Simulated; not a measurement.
# Bands by layer and vacuum level of the (211) face of bcc Cs (8-atom slab), part 2 of 2

How far below the vacuum do the levels of the (211) face of bcc Cs (8-atom slab) lie, and where along the normal do they sit? Spin–orbit coupling is left out of the bands unless a step names it.

DFT, PBEsol, plane-wave PAW, default files, scalar-relativistic.

So far: Starting point; Relaxing the atoms; Layer-resolved bands, DOS and potential.

### Step 3. Layer-resolved bands, DOS and potential (continued)

A(k,E), middle over k along the path and E. Zero: Fermi level.

Ten even steps from '_' (0.0 eV⁻¹) to '@' (7.3 eV⁻¹), each cell a mean:
```
**++**%%##**%%@@##**##**++++@@****##%%**++++**%%##**%%@@@@@@
++++++==--++++==++++====++++==++++++==++==========++++====--
..::--------========----::::..::====------------========--..
::--====++++------==++====++%%**++++------======++==----++##
**++++****++++======++++==--==++++====++====++**++++====++==
****++--::::--====----++****..::--++##******++--::--====::..
------::::::::::::::----====__..::::..--====::::::::::::..__
::::..::::::..........::::..::::::......::::----::::....::::
____....::..............____::........________............::
__________....__....________........______________..........
______________..______________________________________..____
____________________________________________________________
____________________________________________________________
____________________________________________________________
____________________________________________________________
____________________________________________________________
____________________________________________________________
____________________________________________________________
____________________________________________________________
____________________________________________________________
____________________________________________________________
____________________________________________________________
```
Columns: k along the path (Å⁻¹) from 0 to 3.64 (not evenly spaced); rows upwards: E (eV) from -7.7 to 3.60.

Peaks of A(k,E) at the labelled points: for each region the eleven nearest the zero at most, each over 6 % of that point's highest, and the highest may be left out; weight and spread sum the levels within three half widths or 0.3 eV, so near peaks share levels. Peaks of the spectral function, the first 40 of 163 rows:

```csv
point,weight on,E (eV),A (1/eV),weight near the peak,rms spread of levels (eV)
"(½,0)",total,-0.04,11.94,4,0.067
"(½,0)",total,0.26,6.852,4,0.188
"(½,0)",total,0.66,15.18,6,0.144
"(½,0)",total,1.1,19.25,9,0.136
"(½,0)",total,1.4,13.61,9,0.17
"(½,0)",total,1.54,12.67,6,0.128
"(½,0)",total,2.08,12.04,3,0.028
"(½,0)",total,2.68,13.61,5,0.11
"(½,0)",total,3.14,20.46,12,0.164
"(½,0)",total,3.26,19.22,11,0.153
"(½,0)",total,3.58,15.36,10,0.175
"(½,0)",top,0.08,2.469,1.174,0.128
"(½,0)",top,0.28,2.114,1.258,0.183
"(½,0)",top,0.66,3.448,1.514,0.154
"(½,0)",top,0.78,2.743,1.651,0.168
"(½,0)",top,1.1,6.251,2.532,0.123
"(½,0)",top,1.7,2.19,1.001,0.103
"(½,0)",top,2.08,4.428,1.128,0.027
"(½,0)",top,2.68,5.106,1.571,0.088
"(½,0)",top,2.88,2.933,2.744,0.205
"(½,0)",top,3.14,5.074,2.81,0.158
"(½,0)",top,3.26,5.062,2.79,0.156
"(½,0)",middle,-0.06,5.955,1.698,0.051
"(½,0)",middle,0.28,1.952,1.035,0.202
"(½,0)",middle,0.66,6.288,2.298,0.141
"(½,0)",middle,1,5.279,2.41,0.129
"(½,0)",middle,1.12,4.916,3.017,0.155
"(½,0)",middle,1.22,5.398,3.228,0.165
"(½,0)",middle,1.4,5.044,3.213,0.168
"(½,0)",middle,1.56,5.032,2.248,0.118
"(½,0)",middle,2.1,1.592,0.335,0.032
"(½,0)",middle,2.68,2.116,1.261,0.105
"(½,0)",middle,2.92,5.498,2.787,0.14
Γ,total,-1.62,4.482,2,0.128
Γ,total,-1.38,4.622,2,0.128
Γ,total,-0.96,4.448,1,0
Γ,total,-0.46,4.542,1,0
Γ,total,0.1,7.812,2,0.03
Γ,total,0.42,6.115,2,0.086
Γ,total,0.58,6.693,4,0.188
```

The DOS has structure finer than the step of the table below, so its rows give means over 1 eV, whole bins alone (the curve runs from -26.1 to 3.38 eV). Peaks (eV: height): total -23.8: 39.9, -10.6: 116; Cs 5p -10.6: 116; Cs 6s 0.1: 9.90; Cs 6p* 1.6: 26.1; Cs 5s -23.8: 39.7.

* holds the states left over by the projection beside any projected weight of its own. Table of DOS by E, zero at the Fermi level; means over each step; values in states/eV/cell:

| E (eV) | total | Cs 5p | Cs 6s | Cs 6p* | Cs 5s |
| --- | --- | --- | --- | --- | --- |
| -25 | 0.0105 | 0 | 2.7e-5 | 0 | 0.0105 |
| -24 | 16.0 | 3.4e-4 | 0.0573 | 0 | 15.9 |
| -23 | 0.0341 | 0 | 1.4e-4 | 0 | 0.0339 |
| -22 | 0 | 0 | 0 | 0 | 0 |
| -21 | 0 | 0 | 0 | 0 | 0 |
| -20 | 0 | 0 | 0 | 0 | 0 |
| -19 | 0 | 0 | 0 | 0 | 0 |
| -18 | 0 | 0 | 0 | 0 | 0 |
| -17 | 0 | 0 | 0 | 0 | 0 |
| -16 | 0 | 0 | 0 | 0 | 0 |
| -15 | 0 | 0 | 0 | 0 | 0 |
| -14 | 0 | 0 | 0 | 0 | 0 |
| -13 | 0 | 0 | 0 | 0 | 0 |
| -12 | 0 | 0 | 0 | 0 | 0 |
| -11 | 41.9 | 41.7 | 0.158 | 0.00286 | 0 |
| -10 | 6.09 | 6.07 | 0.0188 | 3.1e-4 | 0 |
| -9 | 0 | 0 | 0 | 0 | 0 |
| -8 | 0 | 0 | 0 | 0 | 0 |
| -7 | 0 | 0 | 0 | 0 | 0 |
| -6 | 0 | 0 | 0 | 0 | 0 |
| -5 | 0 | 0 | 0 | 0 | 0 |
| -4 | 0 | 0 | 0 | 0 | 0 |
| -3 | 0 | 0 | 0 | 0 | 0 |
| -2 | 0.208 | 0 | 0.206 | 0.00216 | 0 |
| -1 | 3.79 | 0 | 3.69 | 0.109 | 0 |
| 0 | 9.42 | 0 | 8.00 | 1.41 | 0 |
| 1 | 22.3 | 0 | 1.82 | 20.5 | 0 |
| 2 | 21.6 | 0 | 0.715 | 20.9 | 0 |

This run's widths, added to any smearing of the DOS itself: Gaussian 0.2 eV, Lorentzian 0.05 eV plus 0.08 an eV of depth. Table of intensity by binding energy, zero at the Fermi level; values in % of the maximum within 13 eV:

| binding energy (eV) | 21.2 eV | 40.8 eV | 1486.7 eV | 8047.8 eV |
| --- | --- | --- | --- | --- |
| -1 | 0.173 | 0.181 | 0.214 | 0.239 |
| 0 | 0.262 | 0.645 | 1.28 | 1.93 |
| 1 | 0.286 | 0.575 | 1.09 | 1.60 |
| 2 | 0.313 | 0.328 | 0.384 | 0.430 |
| 3 | 0.398 | 0.403 | 0.445 | 0.475 |
| 4 | 0.524 | 0.527 | 0.572 | 0.603 |
| 5 | 0.723 | 0.721 | 0.774 | 0.807 |
| 6 | 1.06 | 1.05 | 1.12 | 1.15 |
| 7 | 1.70 | 1.67 | 1.76 | 1.81 |
| 8 | 3.15 | 3.04 | 3.24 | 3.28 |
| 9 | 7.68 | 7.23 | 7.85 | 7.92 |
| 10 | 35.5 | 31.4 | 36.6 | 36.9 |
| 11 | 82.3 | 90.0 | 79.5 | 78.6 |
| 12 | - | 15.7 | 13.6 | 13.5 |
| 13 | - | 4.93 | 4.61 | 4.66 |
| 14 | - | 2.36 | 2.36 | 2.46 |
| 15 | - | 1.39 | 1.51 | 1.65 |
| 16 | - | 0.925 | 1.14 | 1.32 |
| 17 | - | 0.672 | 0.981 | 1.22 |
| 18 | - | 0.526 | 0.966 | 1.30 |
| 19 | - | 0.446 | 1.09 | 1.56 |
| 20 | - | 0.419 | 1.43 | 2.16 |
| 21 | - | 0.459 | 2.21 | 3.48 |
| 22 | - | 0.650 | 4.26 | 6.87 |
| 23 | - | 1.32 | 10.6 | 17.3 |
| 24 | - | 2.39 | 18.8 | 30.7 |
| 25 | - | 1.33 | 9.25 | 14.9 |
| 26 | - | 0.581 | 3.76 | 6.05 |

Maxima picked by a test of local sharpness, so broad peaks and shoulders can be missing; peaks within 0.45 eV of a curve's cut are left out. Valence peaks, by row:

```csv
photon energy (eV),binding energy (eV),height (% of the maximum within 13 eV),main shell,its share (%)
21.2,10.7,100,Cs 5p,100
40.8,10.8,100,Cs 5p,99.98
1487,23.95,18.95,Cs 5s,99.27
1487,10.7,100,Cs 5p,99.87
8048,23.9,30.89,Cs 5s,99.54
8048,10.7,100,Cs 5p,99.78
```

The planar mean, electrostatic potential oscillates, so the rows of the table below give means over windows of 2.53 Å about each position, cut where the curve ends. Its maxima inside the range that stand out by 2 % of the span (Å: eV): 7.7: 0.388, 10.3: 0.463, 12.6: 0.478, 15.2: 0.461, 17.7: 0.478, 20.1: 0.463, 22.6: 0.388. Its minima: 6.6: -1.45, 9.0: -1.29, 11.5: -1.29, 13.9: -1.30, 16.4: -1.30, 18.8: -1.29, 21.3: -1.29, 23.7: -1.45.

From the Fermi level. Table of planar mean, electrostatic potential by z; means over each step:

z (Å), planar mean, electrostatic potential (eV) and a bar from the least value:
```
     1.26       1.99 ##############################
     3.79       1.82 ############################
     6.33      -0.51 #
     8.86      -0.56 
    11.39      -0.54 
    13.92      -0.55 
    16.45      -0.55 
    18.98      -0.54 
    21.51      -0.56 
    24.04      -0.50 #
    26.57       1.82 ############################
    29.10       1.99 ##############################
```

Window up to 3.4 eV. Shell moments, by row:

```csv
element,shell,occupied states an atom,centre of occupied part (eV),rms width of occupied part (eV),centre up to the window's top (eV),rms width up to the window's top (eV)
Cs,5s,1.993,-23.93,0.1717,-23.93,0.1717
Cs,6s,0.986,-0.9847,2.503,-0.1417,2.088
Cs,5p,5.978,-10.71,0.1774,-10.71,0.1774
Cs,6p*,0.04917,-0.4535,0.9897,2.075,0.9086
```

Table of broadened DOS, unweighted empty DOS by E, zero at the Fermi level; read off at these points:

```
E (eV)  broadened DOS, unweighted empty DOS (states/eV/cell)
 -0.93                                                1.3e-4
 -0.72                                               0.00496
 -0.53                                                0.0889
 -0.42                                                 0.283
 -0.23                                                  1.66
 -0.03                                                  4.97
  0.17                                                  8.65
  0.28                                                  10.0
  0.47                                                  12.7
  0.68                                                  16.8
  0.88                                                  21.6
  0.97                                                  23.4
  1.18                                                  25.3
  1.38                                                  25.8
  1.57                                                  25.4
  1.68                                                  24.8
  1.88                                                  22.5
  2.08                                                  20.1
  2.27                                                  19.2
  2.38                                                  19.3
  2.58                                                  20.5
  2.77                                                  23.3
```

The spectra weight each projected shell by its atomic cross section (Dirac–Hartree–Slater) and angular factor, for linear light with the analyser at 54.7° from the polarisation. Broadening, on top of any smearing of the DOS itself: a Gaussian of 0.2 eV and a Lorentzian of 0.05 eV plus 0.08 times the binding energy (full widths), Fermi edge at 300 K. Each atom is damped by exp[−depth/(λ cos θ)], θ = 45° from the normal, λ from the universal curve. Curves are cut 10 eV under the photon energy, above any shell that the free atom's threshold puts out of reach, or at the lower edge of the window: 11.2 eV at 21.2 eV, 26.1 eV at 40.8 eV, 26.1 eV at 1486.7 eV and 26.1 eV at 8047.8 eV. A star in tables and legends marks shells that hold the states left over by the projection (0.4 % of the filled ones), a stand-in for orbitals that the files don't project on. Dipole terms alone, which is rough above 3 keV; no background, satellites or final-state effects.

How the area divides among the shells (%):

| shell | 21.2 eV | 40.8 eV | 1486.7 eV | 8047.8 eV |
| --- | --- | --- | --- | --- |
| Cs 5s | 0.0 | 4.0 | 25.8 | 36.1 |
| Cs 5p | 99.9 | 95.6 | 73.4 | 62.7 |

Cross sections used, in Mb an electron:

| shell | 21.2 eV | 40.8 eV | 1486.7 eV | 8047.8 eV |
| --- | --- | --- | --- | --- |
| Cs 5s | - | 0.043 | 0.0013 | 5.1e-5 |
| Cs 5p | 4.1 | 0.33 | 0.0011 | 2.8e-5 |

Regions along c: top from 20.1 to 27.8 Å, middle from 11.5 to 18.9 Å.

States with weight above 0.08 nearest the zero at (0,½) of the zone, within the window kept, -1.6 to 3.7 eV (levels that the program groups as degenerate share a row):

```
E (eV)  weight, total  weight, top  weight, middle
  0.08           2.00         0.29            1.15
  0.26           2.00         0.53            0.58
  0.46           2.00         0.47            0.79
  0.59           2.00         0.59            0.57
  0.79           2.00         0.69            0.49
  0.90           2.00         0.28            1.30
  0.91           2.00         0.41            0.80
  1.24           2.00         0.75            0.43
  1.32           2.00         0.93            0.06
  1.59           2.00         0.50            0.72
```

States with weight above 0.08 nearest the zero at (½,½) of the zone, within the window kept, -1.6 to 3.7 eV (levels that the program groups as degenerate share a row):

| E (eV) | weight, total | weight, top | weight, middle |
| --- | --- | --- | --- |
| -0.98 | 2.00 | 0.31 | 1.09 |
| -0.76 | 2.00 | 0.66 | 0.36 |
| -0.43 | 2.00 | 0.64 | 0.63 |
| -0.11 | 2.00 | 0.41 | 0.90 |
| 0.69 | 2.00 | 0.80 | 0.20 |
| 1.06 | 2.00 | 0.54 | 0.75 |
| 1.27 | 2.00 | 0.55 | 0.50 |
| 1.54 | 2.00 | 0.55 | 0.63 |
| 1.64 | 2.00 | 0.45 | 0.73 |
| 1.69 | 2.00 | 0.40 | 0.99 |

The largest force component on a free atom is 0.028 eV/Å, so the atoms are at rest for these settings too. At the Fermi level the DOS is 10.57 states/eV a cell, and on the broadened curves Cs 6s holds 90 % of the total there.

### Step 4. Summary of results

```
work function : 2.00 eV
```

**Reading.** The Fermi level of the (211) face of bcc Cs (8-atom slab) lies 2.00 eV below the vacuum. Only the strongest levels a point were stored, too few to count surface states. At 21.2 eV the valence spectrum has its highest listed peak within 10.8 eV at 10.7 eV (Cs 5p). At 1486.7 eV the valence spectrum has its highest listed peak within 13 eV at 10.7 eV (Cs 5p). The shell named is the one with most of the intensity, cross sections included, not always the one with most states there. In the main run, from 1486.7 eV towards hard X-rays the Cs 5s share grows by 10 points, as its cross section falls more slowly with photon energy than those of the shells it gains on. Small or evenly spaced maxima in the DOS and spectra can be ripples of the k-mesh or the slab's few quantum-well levels. Spin–orbit coupling is left out, which matters for the heavy atoms here.

Wall times of the underlying runs (PBEsol, Cs, 8 atoms, cutoff 420 eV), all on 4 threads of Arm Neoverse V1, shared host:

| run | k-mesh | wall time |
| --- | --- | --- |
| relaxation of atoms | 10×10×1 | 77 s |
| SCF, states at listed k-points, fields at the nuclei and DOS | 12×12×1 | 3.9 min |

[Logs are printed without paths, hosts, clocks, repeated set-up lines and the standing remarks that a program may print on its own settings, such as how far it seeks lower states.]

[Hosts, paths, dates, database ids (printed as entryN), source tags and the programs' standing remarks are cut or masked in the printed files.]

[Maps of the electrostatic potential energy from the program leave out the sawtooth potential of an applied field or a dipole correction, so their vacuum need not be flat; work functions include it.]
